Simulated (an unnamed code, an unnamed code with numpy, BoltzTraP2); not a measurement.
**Carriers in CdS (Greenockite)**

Aim: where do the bands of CdS (Greenockite) have their extrema, how heavy are electrons and holes, and what Seebeck coefficient follows?

Program: the unnamed code. Level of theory: DFT LDA, scalar-relativistic, plane waves, PAW; PAW set soft_1. Results are calculated unless marked as measured.

Report form: the programs' logs are mostly left out.

The database entry behind the starting cell differs from later determinations by our own check (about 0.35 % long), so it need not match the best structure at ambient conditions.

## Step 1: Set-up

Symmetry: P6_3mc, No. 186, hexagonal system. Conventional cell: a = 4.150 Å, b = 4.150 Å, c = 6.737 Å, α = 90.00°, β = 90.00°, γ = 120.00°. Nearest to Cd lie 4 S at 2.53 to 2.54 Å. S has 4 Cd at 2.53 to 2.54 Å nearest. Farther neighbours and most contacts between anions are not listed.

## Step 2: A first look on a coarse mesh

A cheap first run: it tells metal from semiconductor and sets the mesh and the occupations of what follows.

File input.yaml:

```yaml
crystal:
  lattice:
    - [4.15, 0.0, 0.0]
    - [-2.075, 3.594005, 0.0]
    - [0.0, 0.0, 6.737]
  atoms:
    - { symbol: Cd, position: [0.333333, 0.666667, 0.0] }
    - { symbol: Cd, position: [0.666667, 0.333333, 0.5] }
    - { symbol: S, position: [0.333333, 0.666667, 0.375] }
    - { symbol: S, position: [0.666667, 0.333333, 0.875] }
kpoints:
  mp_grid: { grid: [6, 6, 4] }
hamiltonian:
  xc: lda
  pseudopotentials: { kind: paw, paw: { folder: soft_1 }, xc_functional: pbe }
scf:
  occupations: { method: gaussian, width: 0.05 }
output:
  forces: true
  stress: true
  eigenvalues: true
```

Run with:

```bash
> dft run input.yaml --threads 4 --pin off --max-ram 9216MiB --backend cpu --events-out ev --progress --plain --runs-dir out
```

The job ended after 3 s (4 threads of Arm Neoverse N1, shared host; peak memory 0.35 GiB).

Numbers from this step:

```yaml
free_energy: -17977.3526 eV
pressure: -3.105 GPa
energy_per_atom: -4494.3382 eV
volume_per_atom: 25.12 Å³/atom
vbm_k: 0, 0, 0
cbm_k: 0, 0, 0
gap_on_the_ground_state_mesh: 0.9104 eV
direct_gap_on_the_ground_state_mesh: 0.9104 eV
```

Force by atom:

```csv
atom,x (eV/Å),y (eV/Å),z (eV/Å),size
Cd1,0.0000,0.0000,-0.0606,0.0606
Cd2,0.0000,0.0000,-0.0606,0.0606
S3,0.0000,0.0000,0.0606,0.0606
S4,0.0000,0.0000,0.0606,0.0606
```

The cell starts stretched (-3.1 GPa), and the mesh shows a gap of 0.91 eV.

## Step 3: Run at the given cell

The cell keeps its given size, so that the results do not carry the functional's error in volume. The ions relax in it.

input.yaml, the sections that differ from step 2:

```yaml
kpoints:
  mp_grid: { grid: [9, 9, 4] }
scf:
  occupations: { method: gaussian, width: 0.02 }
output:
  forces: true
  stress: true
  eigenvalues: true
  populations: true
relax:
  adjacent_minimum: "off"
  f_tol: 0.001
  max_steps: 60
# crystal, hamiltonian: as in step 2
```

Wall time 29 s (4 threads); peak memory 0.41 GiB; 62 s of CPU time.

Step by step:

```csv
step,energy less that of the first step (eV),largest force component (eV/Å)
1,0.0000,0.0617
2,-0.0007,0.0272
3,-0.0008,0.0006
4,-0.0008,0.0006
```

The run keeps the 12 symmetry operations that it works with, so distortions that break them were not tested.

The relaxed structure:

```xyz
4
Lattice="4.1500 0.0000 0.0000 -2.0750 3.5940 0.0000 0.0000 0.0000 6.7370" Properties=species:S:1:pos:R:3 pbc="T T T"
Cd    0.0000    2.3960   -0.0068
Cd    2.0750    1.1980    3.3617
S     0.0000    2.3960    2.5332
S     2.0750    1.1980    5.9017
```

This step gave:

- free energy: -17977.3563 eV
- pressure: -3.112 GPa
- energy per atom: -4494.3391 eV
- gap on the ground-state mesh: 0.9159 eV
- direct gap on the ground-state mesh: 0.9159 eV

The relaxation ends 0.2 meV an atom lower, with a largest force component of 6.2e-4 eV/Å.

## Step 4: Bands over the whole zone

A mesh of 18×18×10 points at fixed density shows where the extrema lie and feeds the interpolation.

File input.yaml:

```yaml
crystal:
  lattice:
    - [4.1499997542, 0.0, 0.0]
    - [-2.0749998771, 3.5940052129, 0.0]
    - [0.0, 0.0, 6.737]
  atoms:
    - { symbol: Cd, position: [0.3333333333, 0.6666666667, -0.0010099731] }
    - { symbol: Cd, position: [0.6666666667, 0.3333333333, 0.4989900269] }
    - { symbol: S, position: [0.3333333333, 0.6666666667, 0.3760099731] }
    - { symbol: S, position: [0.6666666667, 0.3333333333, 0.8760099731] }
kpoints:
  mp_grid: { grid: [9, 9, 4] }
  band_path:
    path:
      - [[0.0, 0.0, 0.0], [0.5, 0.0, 0.0], [0.33333333, 0.33333333, 0.0], [0.0, 0.0, 0.0], [0.0, 0.0, 0.5], [0.5, 0.0, 0.5], [0.33333333, 0.33333333, 0.5], [0.0, 0.0, 0.5]]
      - [[0.5, 0.0, 0.5], [0.5, 0.0, 0.0]]
      - [[0.33333333, 0.33333333, 0.5], [0.33333333, 0.33333333, 0.0]]
    npoints: 8
hamiltonian:
  xc: lda
  pseudopotentials: { kind: paw, paw: { folder: soft_1 }, xc_functional: pbe }
scf:
  occupations: { method: gaussian, width: 0.01 }
  n_extra_bands: 10
output:
  eigenvalues: true
  boltztrap: { nscf_kmesh: [18, 18, 10] }
checkpoint:
  read: start.run
  write: ck
  compress: false
  write_wavefunctions: false
  write_every: 100000
```

The job ended after 47 s (4 threads; peak memory 0.61 GiB; 2.4 min of CPU time).

Electronic bands along the path, in eV, zero at the Fermi level of the run; v1 is the highest filled band, c1 the lowest empty one:

```csv
point,v4,v3,v2,v1,c1,c2,c3,c4
Γ,-1.22,-0.50,-0.46,-0.46,0.46,2.06,5.81,5.81
halfway,-2.46,-1.83,-0.95,-0.84,2.29,3.31,4.82,5.74
M,-3.12,-2.34,-1.76,-1.22,3.03,3.19,4.45,5.70
halfway,-3.18,-2.65,-1.91,-1.69,3.66,4.04,4.29,5.74
K,-3.58,-2.32,-2.32,-2.12,4.00,4.44,4.44,6.45
halfway,-2.90,-2.15,-1.14,-1.07,2.73,3.86,4.87,5.15
Γ,-1.22,-0.50,-0.46,-0.46,0.46,2.06,5.81,5.81
halfway,-1.11,-1.11,-0.58,-0.58,1.40,2.14,5.63,5.88
A,-0.85,-0.85,-0.85,-0.85,2.14,2.14,5.48,5.48
halfway,-1.80,-1.80,-1.36,-1.36,3.13,3.13,4.74,4.74
L,-1.81,-1.81,-1.79,-1.79,2.79,2.79,4.72,4.72
halfway,-2.45,-2.45,-1.62,-1.62,3.33,3.33,5.05,5.05
H,-2.92,-2.92,-1.57,-1.57,3.72,3.72,5.43,5.43
halfway,-1.82,-1.82,-1.66,-1.66,3.47,3.47,4.74,4.74
A,-0.85,-0.85,-0.85,-0.85,2.14,2.14,5.48,5.48
jump to L,-1.81,-1.81,-1.79,-1.79,2.79,2.79,4.72,4.72
halfway,-2.61,-2.19,-1.57,-1.40,2.63,3.22,4.92,4.96
M,-3.12,-2.34,-1.76,-1.22,3.03,3.19,4.45,5.70
jump to H,-2.92,-2.92,-1.57,-1.57,3.72,3.72,5.43,5.43
halfway,-3.40,-2.37,-1.94,-1.94,4.12,4.12,4.44,6.07
K,-3.58,-2.32,-2.32,-2.12,4.00,4.44,4.44,6.45
```

On this path the gap is direct, 0.92 eV, with the valence top at Γ and the conduction bottom at Γ.

## Step 5: Effective masses

The curvature is taken from levels at small steps around each extremum, in 13 directions and at two step lengths.

input.yaml, the sections that differ from step 4:

```yaml
kpoints:
  mp_grid: { grid: [9, 9, 4] }
output:
  eigenvalues: true
  eigenstates:
    kpoints:
      - [0.0, 0.0, 0.0]
      - [0.005283944, -0.002641972, 0.0]
      - [0.0, 0.00457603, 0.0]
      - [0.0, 0.0, 0.008577815]
      - [0.003736312, 0.001367585, 0.0]
      - [0.003736312, -0.005103898, 0.0]
      - [0.003736312, -0.001868156, 0.006065431]
      - [0.003736312, -0.001868156, -0.006065431]
      [... 98 more points cut here ...]
# crystal, hamiltonian, scf, checkpoint: as in step 4
```

Wall time 23 s (4 threads); peak memory 0.46 GiB; 72 s of CPU time.

This step gave:

| Property | Result |
| --- | --- |
| gap | 0.9159 eV |
| least direct gap at the extrema | 0.9159 eV |

Principal masses from central differences at 0.008 and 0.03 1/Å; none where several bands meet, where no mass tensor could be fitted or where the gap at the point is too small for a parabola. Band extrema:

```csv
band,point,k1,k2,k3,valleys in the zone,degeneracy,E - E_VBM (eV),direct gap there (eV),m1 (m_e),m2 (m_e),m3 (m_e),DOS mass of one valley (m_e),conductivity mass (m_e),non-parabolicity (1/eV)
conduction,Γ,0,0,0,1,1,0.9159,0.9159,0.0986,0.104,0.104,0.102,0.102,1.1
valence,Γ,0,0,0,1,2,0,0.9159,-,-,-,-,-,-
```

Cartesian directions of the cell. Directional masses, by row:

```csv
band,point,branch from the edge,offset from the edge (eV),m along 100 (m_e),m along 010 (m_e),m along 001 (m_e),m along 110 (m_e),m along 101 (m_e),m along 011 (m_e),m along 111 (m_e)
conduction,Γ,1,0,0.104,0.104,0.0986,0.104,0.101,0.101,0.102
valence,Γ,1,0,1.58,1.58,1.64,1.58,1.61,1.61,1.6
valence,Γ,2,0,0.105,0.105,1.64,0.105,0.202,0.203,0.156
valence,Γ,3,0.0397,0.723,0.723,0.0959,0.722,0.174,0.174,0.241
```

The band alignment (eV, zero at the valence-band maximum):

```csv
,energy (eV)
conduction Γ,0.92
valence Γ,0.00
valence Γ,0.00
valence Γ,-0.04
```

The refined gap is 0.916 eV, within a few meV of the value on the ground-state mesh.

## Step 6: Transport from the interpolated bands

The bands are interpolated by star functions and summed on a fine mesh. With rigid bands and one relaxation time τ, the Seebeck coefficient is free of τ and the conductivities scale with it.

This step: DFT LDA, scalar-relativistic, plane waves, PAW; PAW set soft_1 (unnamed code with numpy post-processing).

This step gave:

| Item | Value |
| --- | --- |
| hole density-of-states mass at 300 K | 1.94 m_e, all valleys |
| electron density-of-states mass at 300 K | 0.11 m_e, all valleys; rough where light |
| gap used | 0.9159 eV |

Rigid bands, constant relaxation time; rows that the mesh does not resolve are left out; y agrees with x. Transport, by row, the first 40 of 45 rows:

```csv
T (K),"doping (cm^-3, + holes)",mu - E_VBM (eV),S x (uV/K),S z (uV/K),sigma/tau x (1/(Ω m s)),sigma/tau z (1/(Ω m s)),kappa_e/tau x (W/(m K s)),kappa_e/tau z (W/(m K s)),S² sigma/tau x (W/(m K² s)),S² sigma/tau z (W/(m K² s)),"R_H, B along z (cm³/C)",Lorenz number (1e-8 V²/K²),conductivity mass (m_e),minority/majority carriers,mean S with tau ~ 1/DOS (uV/K)
300,-1.00e21,2.25,-8.5,-7.6,5.77e19,6.12e19,4.21e14,4.48e14,4.19e9,3.55e9,-0.00625,2.43,0.479,1.10e-39,3.2
300,-3.00e20,1.731,-14,-13.8,2.68e19,2.94e19,1.96e14,2.14e14,5.28e9,5.62e9,-0.0209,2.43,0.305,1.90e-30,0.1
300,-1.00e20,1.405,-21.7,-22.4,1.25e19,1.35e19,9.07e13,9.76e13,5.91e9,6.79e9,-0.0625,2.41,0.219,1.70e-24,-2.3
300,-3.00e19,1.177,-40.7,-40.9,4.99e18,5.37e18,3.54e13,3.79e13,8.27e9,9.00e9,-0.209,2.36,0.165,3.80e-20,-20.9
300,-1.00e19,1.052,-73.5,-73.9,1.99e18,2.12e18,1.33e13,1.42e13,1.08e10,1.16e10,-0.626,2.23,0.138,1.40e-17,-40.1
300,-1.00e18,0.9276,-215.3,-214.6,2.30e17,2.47e17,1.32e12,1.41e12,1.07e10,1.14e10,-6.29,1.91,0.12,1.80e-14,-157
300,-1.00e17,0.8598,-405.1,-405.1,2.35e16,2.52e16,1.30e11,1.38e11,3.85e9,4.13e9,-63,1.84,0.117,2.40e-12,-339
300,1.00e17,0.1684,776,798.2,2.46e15,1.84e15,1.43e10,1.19e10,1.48e9,1.17e9,87.4,1.99,1.25,2.50e-12,723.1
300,1.00e18,0.1088,577.8,599.9,2.46e16,1.84e16,1.43e11,1.19e11,8.20e9,6.61e9,8.74,1.99,1.25,2.50e-14,524.9
300,3.00e18,0.0801,483.4,505.5,7.36e16,5.52e16,4.28e11,3.56e11,1.72e10,1.41e10,2.91,2,1.25,2.80e-15,430.7
300,1.00e19,0.0481,380.7,402.9,2.45e17,1.84e17,1.43e12,1.19e12,3.55e10,2.99e10,0.874,2.01,1.25,2.40e-16,328.5
300,3.00e19,0.0172,289.1,311.2,7.29e17,5.57e17,4.33e12,3.60e12,6.10e10,5.39e10,0.292,2.03,1.26,2.40e-17,238.3
300,1.00e20,-0.0224,195.6,216.3,2.37e18,1.90e18,1.47e13,1.23e13,9.08e10,8.90e10,0.0885,2.09,1.27,1.60e-18,149.2
300,3.00e20,-0.0724,125.1,138.9,6.83e18,6.06e18,4.47e13,3.88e13,1.07e11,1.17e11,0.0308,2.17,1.29,7.60e-20,88.5
300,1.00e21,-0.166,67.2,70,2.23e19,2.16e19,1.52e14,1.48e14,1.00e11,1.06e11,0.00973,2.27,1.28,6.10e-22,44.1
600,-3.00e20,1.725,-27.5,-27.9,2.66e19,2.91e19,3.86e14,4.21e14,2.02e10,2.27e10,-0.021,2.41,0.308,2.30e-15,-0.4
600,-1.00e20,1.397,-44.4,-44.9,1.23e19,1.33e19,1.75e14,1.89e14,2.43e10,2.68e10,-0.0631,2.36,0.223,3.80e-12,-7
600,-3.00e19,1.164,-79.8,-80.2,4.82e18,5.18e18,6.43e13,6.90e13,3.07e10,3.33e10,-0.211,2.22,0.171,1.20e-9,-40.5
600,-1.00e19,1.032,-135.1,-135.7,1.87e18,2.00e18,2.29e13,2.45e13,3.41e10,3.67e10,-0.634,2.04,0.148,4.50e-8,-85
600,-3.00e18,0.9353,-218.9,-219,6.04e17,6.45e17,6.91e12,7.44e12,2.90e10,3.10e10,-2.12,1.91,0.137,9.70e-7,-158.9
600,-1.00e18,0.8675,-306.8,-306.8,2.06e17,2.21e17,2.30e12,2.47e12,1.94e10,2.08e10,-6.36,1.86,0.133,1.10e-5,-243.1
600,-1.00e17,0.7434,-501.6,-501.6,2.09e16,2.24e16,2.36e11,2.53e11,5.27e9,5.63e9,-63.5,1.88,0.132,0.0012,-436.1
600,1.00e17,0.3951,857.8,869.4,2.33e15,2.05e15,8.43e10,8.63e10,1.71e9,1.55e9,84.3,6.34,1.26,0.0012,-10
600,1.00e18,0.276,680.5,696.7,2.30e16,2.02e16,2.73e11,2.44e11,1.06e10,9.81e9,9.25,1.99,1.28,1.20e-5,612.2
600,3.00e18,0.2191,586.1,602.4,6.89e16,6.06e16,8.04e11,7.15e11,2.37e10,2.20e10,3.09,1.95,1.28,1.30e-6,531
600,1.00e19,0.1562,482.8,498.9,2.30e17,2.02e17,2.67e12,2.38e12,5.35e10,5.04e10,0.927,1.95,1.28,1.20e-7,429.3
600,3.00e19,0.0978,389.2,404.9,6.87e17,6.09e17,8.02e12,7.16e12,1.04e11,9.98e10,0.31,1.95,1.28,1.30e-8,336.5
600,1.00e20,0.0301,289,303.3,2.28e18,2.05e18,2.68e13,2.41e13,1.90e11,1.88e11,0.0935,1.96,1.28,1.00e-9,238.3
600,3.00e20,-0.0418,203.2,214.1,6.74e18,6.27e18,8.09e13,7.45e13,2.78e11,2.87e11,0.0316,2,1.28,8.60e-11,157.5
600,1.00e21,-0.1519,121.3,126.5,2.20e19,2.16e19,2.77e14,2.69e14,3.24e11,3.45e11,0.00975,2.09,1.29,3.10e-12,85.2
900,-3.00e20,1.714,-41.2,-41.6,2.63e19,2.88e19,5.62e14,6.11e14,4.47e10,4.98e10,-0.0212,2.37,0.311,3.40e-10,-1.1
900,-1.00e20,1.383,-66.6,-67.2,1.20e19,1.30e19,2.47e14,2.68e14,5.33e10,5.87e10,-0.0639,2.29,0.228,7.30e-8,-15.5
900,-3.00e19,1.142,-115.8,-116.3,4.59e18,4.93e18,8.71e13,9.38e13,6.16e10,6.68e10,-0.214,2.11,0.18,5.40e-6,-62.5
900,-1.00e19,0.9963,-183.4,-184,1.73e18,1.85e18,3.05e13,3.28e13,5.81e10,6.27e10,-0.644,1.97,0.159,1.10e-4,-124.2
900,-3.00e18,0.8775,-274.5,-275,5.49e17,5.88e17,9.50e12,1.02e13,4.14e10,4.45e10,-2.15,1.92,0.151,0.0016,-210.6
900,-1.00e18,0.7855,-361.5,-362.3,1.90e17,2.03e17,3.84e12,4.05e12,2.48e10,2.66e10,-6.32,2.24,0.148,0.016,-298.3
900,-1.00e17,0.6523,-429.5,-438.5,3.77e16,4.01e16,4.24e12,4.13e12,6.96e9,7.71e9,-30.1,12.1,-,0.47,-440.9
900,1.00e17,0.5944,-280.9,-308.9,2.13e16,2.22e16,6.80e12,6.66e12,1.68e9,2.12e9,-43.6,34.8,-,0.48,-501.5
900,1.00e18,0.4645,557.2,544.4,2.58e16,2.46e16,5.76e12,6.10e12,8.02e9,7.30e9,1.35,25.7,1.13,0.017,-530.3
900,3.00e18,0.3803,620.8,628.1,6.80e16,6.38e16,3.18e12,3.27e12,2.62e10,2.52e10,2.78,5.36,1.27,0.0019,-120.4
```

Mean of the diagonal. The Seebeck coefficient by p-type doping:

```csv
p-type doping (cm^-3),300 K (μV/K),600 K (μV/K),900 K (μV/K)
1.0e17,783,862,-290
1.0e18,585,686,553
3.0e18,491,592,623
1.0e19,388,488,542
3.0e19,296,394,450
1.0e20,202,294,348
3.0e20,130,207,257
1.0e21,68.1,123,165
```

Density of states against energy, zero at the valence-band maximum; read off at these points:

energy (eV), density of states (states/eV/cell) and a bar:
```
    -1.40       4.39 #####################
    -1.20       5.91 ############################
    -1.12       6.29 ##############################
    -1.00       5.52 ##########################
    -0.80       4.14 ####################
    -0.60       2.52 ############
    -0.40       1.76 ########
    -0.20       1.10 #####
     0.00       0.06 
     0.20       0.00 
     0.40       0.00 
     0.60       0.00 
     0.80       0.00 
     1.00       0.01 
     1.20       0.03 
     1.40       0.04 
     1.60       0.08 
     1.80       0.08 
     2.00       0.15 #
     2.20       0.18 #
     2.40       0.24 #
```

The hot, lightly doped rows show conduction by both carriers. Its onset is set by the gap, which a semilocal level does not get right.

Settings: bands on 18×18×10 points, 1433 star functions (5 a point), sums on 108×108×60; no shift of the gap.

The thermal density-of-states mass of electrons, 0.11 mₑ, agrees with 0.10 mₑ from the curvature and the valley count.

[end of part 1 of 2]

[Launcher and loader lines and one remark on files are left out of these logs.]

[Logs are printed without paths, hosts, clocks, repeated set-up lines and the standing remarks that a program may print on its own settings, such as how far it seeks lower states.]

[Hosts, paths, dates, database ids (printed as entryN), source tags and the programs' standing remarks are cut or masked in the printed files.]
